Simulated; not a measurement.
# In2O3 (R-3c): V_O, q = −1

Aim: the structure, spin and electronic states of V_O in In2O3 (R-3c) with charge −1. The model is a cell of 80 host atoms with 1 O taken out.

Program: an electronic-structure code. Level of theory: plane-wave PAW DFT, r2SCAN and PBEsol; relaxation and single points of a defect supercell at fixed charge in a uniform background. Results are calculated unless marked as measured.

Report form: the programs' logs are mostly left out.

### Step 1. Starting point

The cell holds 79 atoms: 32 In and 47 O. Its edges and angles: a = 11.607 Å, b = 11.607 Å, c = 11.607 Å, α = 56.7°, β = 56.7°, γ = 56.7°. It derives from In2O3 (space group R-3c). Nearest the centre at fractional (0.523, 0.375, 0.727): In73 at 2.13 Å, In53 at 2.13 Å, In12 at 2.26 Å, In11 at 2.26 Å, O6 at 2.83 Å, O37 at 2.83 Å, O38 at 2.95 Å, O18 at 2.95 Å. The cell carries charge −1.

Coordinates:

Known beforehand: the electronic dielectric constant, (5.22, 5.22, 4.98), and the static one, (12.14, 12.14, 15.15), computed on the host (DFPT, PBEsol, on the r2SCAN cell), and a cell off the functional's own equilibrium shifts the ionic part.

The cell's shortest repeat is 11.0 Å.

The run is spin-polarised, with the moment locked to 1 μB.

### Step 2. Relaxation, r2SCAN

Each atom starts 0.05 Å or so off its site in a random direction: a symmetric start keeps its symmetry, and would miss off-centre moves and Jahn–Teller distortions. Forces are taken at one point at (¼, ¼, ¼). The cell holds 1 electron more than the neutral one, with a uniform background that keeps it neutral on the whole. The electron count is odd, so at least one spin is unpaired; this run locks the moment at 1 μB.

Contents of qm1_M1.relax/input.yaml:

```yaml
crystal:
  lattice:
    - [2.75434774, 1.59022343, 4.85449674]
    - [-2.75434774, 1.59022343, 4.85449674]
    - [0.0, -3.1804468, 4.85449676]
  atoms:
    - { symbol: In, position: [0.64293421, 0.64293421, 0.64293421] }
    - { symbol: In, position: [0.85706579, 0.85706579, 0.85706579] }
    - { symbol: In, position: [0.35706579, 0.35706579, 0.35706579] }
    - { symbol: In, position: [0.14293421, 0.14293421, 0.14293421] }
    - { symbol: O, position: [0.04658888, 0.75, 0.45341112] }
    - { symbol: O, position: [0.75, 0.45341112, 0.04658888] }
    - { symbol: O, position: [0.45341112, 0.04658888, 0.75] }
    - { symbol: O, position: [0.95341112, 0.25, 0.54658888] }
    - { symbol: O, position: [0.54658888, 0.95341112, 0.25] }
    - { symbol: O, position: [0.25, 0.54658888, 0.95341112] }
  supercell: [2, 2, 2]
  defects: [{ vacancy: 54 }]
total_charge: -1
basis:
  ecutwfc: 500
  xc_grid: 2
hamiltonian:
  xc: r2scan
  pseudopotentials: { kind: paw, paw: { folder: soft_1 } }
kpoints:
  mp_grid: { grid: [1, 1, 1], shift: [0.25, 0.25, 0.25] }
magnetization:
  spin_polarized: true
  initial_magnetization: 1
  spin_locking: { lock_magnetization: hard }
scf:
  occupations: { method: fixed }
  max_iter: 80
output:
  forces: true
  charged_corrections:
    epsilon: [5.22, 5.22, 4.98]
    static_epsilon: [12.14, 12.14, 15.15]
relax:
  f_tol: 0.02
  max_steps: 80
  random_displacement: { amplitude: 0.05, seed: 4423 }
checkpoint:
  write: "../qm1_M1.relax.run"
  compress: false
  write_wavefunctions: true
  write_every: 100000
```

Started as:

```console
> dft run input.yaml --threads 8 --pin off --max-ram 15073MiB --backend cpu --events-out ev --progress --plain --runs-dir out
```

Run time: 4.3 min. Hardware: 8 threads of Arm Neoverse V2, shared host; peak memory 6.7 GiB; 33 min of CPU time.

Step by step:

```tsv
step	energy less that of the first step (eV)	largest force component (eV/Å)
1	0.0000	1.3689
2	-1.2881	0.6160
3	-1.6582	0.1057
4	-1.6655	0.0567
5	-1.6677	0.0080
```

The atoms that moved most (Å, from the sites as typed, ahead of the random displacement, the mean shift of all atoms taken out):

```tsv
atom	dx	dy	dz	length
In53	-0.131	0.031	0.078	0.156
In73	0.091	-0.095	-0.076	0.153
In11	-0.040	-0.061	-0.068	0.099
In12	-0.032	-0.065	0.067	0.099
O37	0.062	0.032	0.009	0.071
O6	-0.003	0.070	-0.009	0.070
O78	-0.045	0.027	0.036	0.063
O69	0.045	-0.026	-0.036	0.063
```

The largest force component ends at 0.0080 eV/Å, within the tolerance of 0.02 eV/Å. The energy fell by 1.67 eV, counted from the randomly displaced start.

The atoms nearest to the centre after the run:

```tsv
atom	distance (Å)
In53	1.981
In73	1.983
In12	2.357
In11	2.363
O6	2.763
O37	2.764
O38	2.913
O18	2.920
```

### Step 3. Single point

Defect states can disperse in a cell of this size, so the energy is taken again at a 2×2×2 shifted mesh, on the relaxed structure. This run also reports how far each state near the gap is spread, and the spin density at the nuclei.

The sampling is now a 2×2×2 shifted mesh.

Contents of qm1_M1.point/input.yaml:

```yaml
crystal:
  checkpoint: "../qm1_M1.relax.run"
  host: checkpoint
total_charge: -1
basis:
  ecutwfc: 500
  xc_grid: 2
hamiltonian:
  xc: r2scan
  pseudopotentials: { kind: paw, paw: { folder: soft_1 } }
kpoints:
  mp_grid: { grid: [2, 2, 2], shift: [0.5, 0.5, 0.5] }
magnetization:
  spin_polarized: true
  initial_magnetization: 1
  spin_locking: { lock_magnetization: hard }
scf:
  occupations: { method: fermi_dirac, width: 0.01 }
  max_iter: 80
output:
  forces: true
  eigenvalues: true
  charged_corrections:
    epsilon: [5.22, 5.22, 4.98]
    static_epsilon: [12.14, 12.14, 15.15]
    defect_position: [0.523294, 0.375, 0.726706]
  eigenstates: { localisation: true }
  populations: true
  efg: {}
  band_densities: [{ bands: [v1, v1] }, { bands: [c1, c1] }]
  write_density: true
  write_potential: true
  volumetric_format: npy
checkpoint:
  read: "../qm1_M1.relax.run"
  write: "../qm1_M1.point.run"
  compress: false
  write_wavefunctions: false
  write_every: 100000
```

Elapsed: 5.2 min, on 8 threads; peak memory 11 GiB; 41 min of CPU time.

Under r2SCAN at a 2×2×2 shifted mesh the largest force component on this structure is 0.34 eV/Å, so it isn't at rest in these settings.

From eigenstates.tsv, first k-point; energies on the run's zero. The participation number counts the atoms that a state is spread over, of 79; bands count from 0.

```tsv
spin	band	energy (eV)	occupation	participation	largest share on	share
down	343	8.348	1.00	36.4	O25	0.07
down	344	8.366	1.00	41.8	O66	0.05
down	345	8.375	1.00	36.5	O8	0.05
down	346	8.382	1.00	44.0	O50	0.04
down	347	8.401	1.00	27.3	O55	0.10
down	348	9.892	1.00	23.6	In53	0.12
down	349	11.286	0.00	40.6	In53	0.08
down	350	12.526	0.00	68.6	In53	0.03
down	351	13.073	0.00	15.4	In73	0.16
down	352	13.245	0.00	26.2	In11	0.10
down	353	13.722	0.00	47.1	In12	0.06
up	344	8.347	1.00	42.5	O66	0.05
up	345	8.357	1.00	38.4	O8	0.05
up	346	8.363	1.00	45.3	O50	0.04
up	347	8.383	1.00	28.0	O55	0.09
up	348	9.796	1.00	21.7	In53	0.13
up	349	11.207	1.00	44.2	In53	0.08
up	350	12.486	0.00	68.5	In53	0.03
up	351	13.007	0.00	14.8	In73	0.17
up	352	13.206	0.00	25.8	In11	0.10
up	353	13.692	0.00	47.3	In12	0.06
up	354	13.791	0.00	57.4	In3	0.03
```

Valence electrons by atom (Löwdin), nearest atoms first, with the excess over far atoms of the same element, which can also hold differences between inequivalent host sites (the log counts sites from 0):

```tsv
atom	distance from the centre (Å)	electrons	excess
In53	1.98	12.056	0.289
In73	1.98	12.054	0.287
In12	2.36	11.834	0.066
In11	2.36	11.834	0.066
O6	2.76	6.787	-0.004
O37	2.76	6.787	-0.004
O38	2.91	6.785	-0.006
O18	2.92	6.785	-0.006
```

The atoms' spheres hold 0.51 of the 1 μB, none over 0.02 μB.

Contact couplings A = (2/3) μ0 ge μB gN μN ρs / (2S h), for each element's most abundant magnetic isotope:

```tsv
atom	isotope	distance from the centre (Å)	contact spin density (e/Å³)	A (MHz)
In53	115In	1.98	3.43	501.1
In73	115In	1.98	3.41	497.9
In24	115In	4.75	3.05	446.0
In3	115In	4.75	3.05	445.7
In23	115In	6.15	2.83	412.7
In4	115In	6.16	2.82	412.4
In21	115In	5.15	2.62	382.5
In71	115In	5.14	2.62	382.4
In60	115In	5.98	2.56	373.6
In61	115In	5.98	2.56	373.2
```

Spin density in the bc plane at fractional x = 0.523, through the centre, with atoms of O and In within 0.45 Å of it.

Ten even steps from '0' (-0.02 × 1e-2 e/Å³) to '9' (1.43 × 1e-2 e/Å³), each cell a mean:
```
000000000000000000000000000000000
000000000000000000000000000000110
000000000000000000000000000011110
000000011111000000000000000001110
002310012332210000011000000000000
002771013455443100024200000153000
000232001356666531013210000068200
000000000134678753100000000014200
000000000012357753210000000000000
100000000000123553100000000000000
110000000000001234310000000000000
001000000000000011211000000000000
000000000000000000000000000000000
000000000000000000000000000000110
000000000000000000000000000011111
000000000000000000000000000001111
001100000000000000000000000000010
001320000014200000023100000032000
000110000005971000002200000169300
111000000000242001100000000014200
110100000000000000000000000000000
100001000000000001000100000000000
110001000000000001100010000000000
011100000000000000111111000000000
```
Columns run along b (11.6 Å), rows up along c (11.6 Å). Atoms in or near the plane, at fractional coordinates: O at (0.12, 0.27), O at (0.13, 0.77), O at (0.63, 0.27), O at (0.62, 0.78), In at (0.07, 0.07), O at (0.38, 0.23), In at (0.07, 0.57), In at (0.57, 0.07), O at (0.87, 0.23), In at (0.56, 0.58), O at (0.88, 0.73).

Electrostatic potential energy in the bc plane at fractional x = 0.523, through the centre, with atoms of O and In within 0.45 Å of it. With pseudopotentials it is smooth inside the atoms' cores, unlike the true potential.

Values in eV, 13 rows by 16 columns, each cell a mean:
```
 14  12  10  11  11   4   2  10  13  12  10  11  11   3   3  11
 13  14  14  14  13   7  -4   4  13  14  14  14  13   6  -7   3
 11  -3   7  11  12  13  10   9  10  -6   8  12  12  -1   5   8
  9   0  -4  10  10  13  14  10   8  -2  -2  11  11 -13 -21   7
-11 -14   5  13  12  13  14   6 -17 -13   7  13  13  13   4   7
 -3 -23 -16   9  13  14  14  11  -8 -23  -9  11  13  14  14  13
 12   5   0   9  11   8  11  13  12   4   3  11  11   8  10  13
 14  14  13  13  12   2  -6   7  14  14  14  14  12   0  -8   6
 12  11  13  13  13  10   2   4  11  11  13  13  14  10   1   4
 10 -13  -3  11  10 -15  -7  10  10 -12  -3  11  11 -15  -8  10
 -1   1   6  12  11   2 -16   4  -1   1   5  12  11   2 -15   4
-13 -24  -6  12  14  14  14  10 -13 -24  -7  12  14  14  14  11
  6 -12 -13   8  12  12  13  13   6 -12 -14   7  12  12  14  13
```
Columns run along b (11.6 Å; values clipped at the 3rd and 97th percentile), rows up along c (11.6 Å). Atoms in or near the plane, at fractional coordinates: O at (0.12, 0.27), O at (0.13, 0.77), O at (0.63, 0.27), O at (0.62, 0.78), In at (0.07, 0.07), O at (0.38, 0.23), In at (0.07, 0.57), In at (0.57, 0.07), O at (0.87, 0.23), In at (0.56, 0.58), O at (0.88, 0.73).

Valence density in the bc plane at fractional x = 0.523, through the centre, with atoms of O and In within 0.45 Å of it. It is the smooth field of the valence electrons, not physical close to the nuclei.

Ten steps, logarithmic in the rise over the least value, from '0' (0.0 e/Å³) to '9' (7.1 e/Å³), each cell a mean:
```
000122222344431000012222123443210
000011111134443100000111112344421
111000000112444321110000011245532
233321000011233333432100112233433
346653211111112224676421124554322
246876322111111123578642235798632
234676432221112223467753224799853
344444322111112345544442112468864
577743211111112357875321111124444
479974211111001247998521121101122
247886322332100024688632233210000
013454322344210001245432234432000
000122222344431000012221123443200
000001111134443100000111112355421
111000000123454321100000011245542
333321001223334323332100112233433
356653112355532224566421124554322
246875322468874223578742235798632
235676422358997422367753224799853
344444321135787544444543212468864
577643211112344446776322111124444
479974211111012236898632111101122
247886322332100013688742233210000
013564322344210001245542234432000
```
Columns run along b (11.6 Å), rows up along c (11.6 Å). Atoms in or near the plane, at fractional coordinates: O at (0.12, 0.27), O at (0.13, 0.77), O at (0.63, 0.27), O at (0.62, 0.78), In at (0.07, 0.07), O at (0.38, 0.23), In at (0.07, 0.57), In at (0.57, 0.07), O at (0.87, 0.23), In at (0.56, 0.58), O at (0.88, 0.73).

### Step 4. Single point, PBEsol

PBEsol on the same structure is run to see how far the result rests on the functional, though not on the errors that semilocal functionals share; the sampling changes too, to one point at (¼, ¼, ¼), so differences hold both changes.

The sampling is now one point at (¼, ¼, ¼).

Contents of qm1_M1.pbesol/input.yaml:

```yaml
crystal:
  checkpoint: "../qm1_M1.relax.run"
  host: checkpoint
total_charge: -1
basis:
  ecutwfc: 420
  xc_grid: 2
hamiltonian:
  xc: pbesol
  pseudopotentials: { kind: paw, paw: { folder: soft_1 }, xc_functional: pbe }
kpoints:
  mp_grid: { grid: [1, 1, 1], shift: [0.25, 0.25, 0.25] }
magnetization:
  spin_polarized: true
  initial_magnetization: 1
  spin_locking: { lock_magnetization: hard }
scf:
  occupations: { method: fermi_dirac, width: 0.01 }
  max_iter: 80
output:
  forces: true
  eigenvalues: true
  charged_corrections:
    epsilon: [5.22, 5.22, 4.98]
    static_epsilon: [12.14, 12.14, 15.15]
    defect_position: [0.523294, 0.375, 0.726706]
checkpoint:
  write: "../qm1_M1.pbesol.run"
  compress: false
  write_wavefunctions: false
  write_every: 100000
```

Run time: 46 s. Hardware: 8 threads; peak memory 4.3 GiB; 5.9 min of CPU time.

Under PBEsol at one point at (¼, ¼, ¼) the largest force component on this structure is 0.17 eV/Å, so it isn't at rest in these settings. Filled and empty levels lie 0.14 eV apart, against 0.16 eV under r2SCAN at the same k-points.

The atoms' spheres hold 0.47 of the 1 μB, none over 0.04 μB.

From the caveats of place-levels on the r2SCAN run of this state at a 2×2×2 shifted mesh, each cut to its opening words:

- charge −1 (1 μB): how wide its charge is, is not read beside other atoms or cores, and a band state would take no correction
- charge −1 (1 μB): a band-filling correction moves a carrier to the host's band edge, which changes its energy by -1.441 eV
- charge −1 (1 μB): the host's ions (past the first shell or, of a walk that freed a part, those that it held) aren't shown at rest: they stand up to 0.075 Å off their sites, 0.67 [...]
- charge −1 (1 μB): its displacements don't fall off away from the defect: farther atoms stand 0.015 Å off the host's places
- charge −1 (1 μB): its moments are held at its close (magnetization.spin_locking), by a field of 0.198 eV a Bohr magneton, and its energy and levels are of the state that this [...]
- charge −1 (1 μB): flagged: stability check not made

### Step 5. What came out

```yaml
charge: −1
total_moment: 1.00 μB, locked in the input
energy_gained_in_the_first_finished_relaxation_of_this_state_as_set_up: 1.67 eV, from the randomly displaced start
largest_displacement_from_the_ideal_sites_r2scan: 0.16 Å
atoms_nearest_to_the_centre_r2scan: In 1.98, In 1.98, In 2.36, In 2.36, O 2.76, O 2.76 Å
states_at_the_filling_edge: highest filled above lowest empty
```

What this shows: At charge −1 the cell relaxes by 1.67 eV from its start (a figure that depends in part on that start) in its first finished relaxation; after the last one (r2SCAN) atoms stand up to 0.16 Å from the ideal sites. place-levels (r2SCAN) holds charge −1 at 1 μB, and puts (0/−1) at 1.81 eV (with band filling) (no change of the lowest state) above the valence top, with a gap of 1.80 eV. The energy fell by 1.668 eV from the randomly displaced start; against the sites as typed, In53 ends farthest off, by 0.16 Å, once the mean shift is taken out. Under r2SCAN at a 2×2×2 shifted mesh the largest force component on this structure is 0.34 eV/Å, so it isn't at rest in these settings. Against a neutral run at the same places, place-levels reads the difference in charge as wide (3.92 Å where it is widest against the cell, wide from 1.57 Å); the carrier so read can be that of either run. Under r2SCAN at a 2×2×2 shifted mesh, the highest filled level lies above the lowest empty one, over k-points or spin channels, under a smearing of 0.01 eV. Under r2SCAN at a 2×2×2 shifted mesh, the place-levels run that reads this state adds a band-filling term of -1.44 eV, which it does where it finds carriers beyond a band edge of the host. Under r2SCAN the spin or a carrier reads as spread out; as far as it is, those hyperfine couplings shrink as the cell grows and aren't those of a centre alone. Under PBEsol at one point at (¼, ¼, ¼), the place-levels run that reads this state adds a band-filling term of -1.16 eV, which it does where it finds carriers beyond a band edge of the host. What this leaves open: r2SCAN makes the gap too small and tends to spread out bound carriers; spin–orbit coupling, which can matter with heavy atoms, is left out; force components of up to 0.34 eV/Å remain in a run at the final settings.

[Logs are printed without paths, hosts, clocks, repeated set-up lines and the standing remarks that a program may print on its own settings, such as how far it seeks lower states.]

[Hosts, paths, dates, database ids (printed as entryN), source tags and the programs' standing remarks are cut or masked in the printed files.]

[A defect's name tells the site on which it was built; relaxed atoms can leave that site.]

[For some hosts the program warned that the k-mesh of the response run may be too coarse for force constants and the static dielectric constant; such warnings are not shown here.]
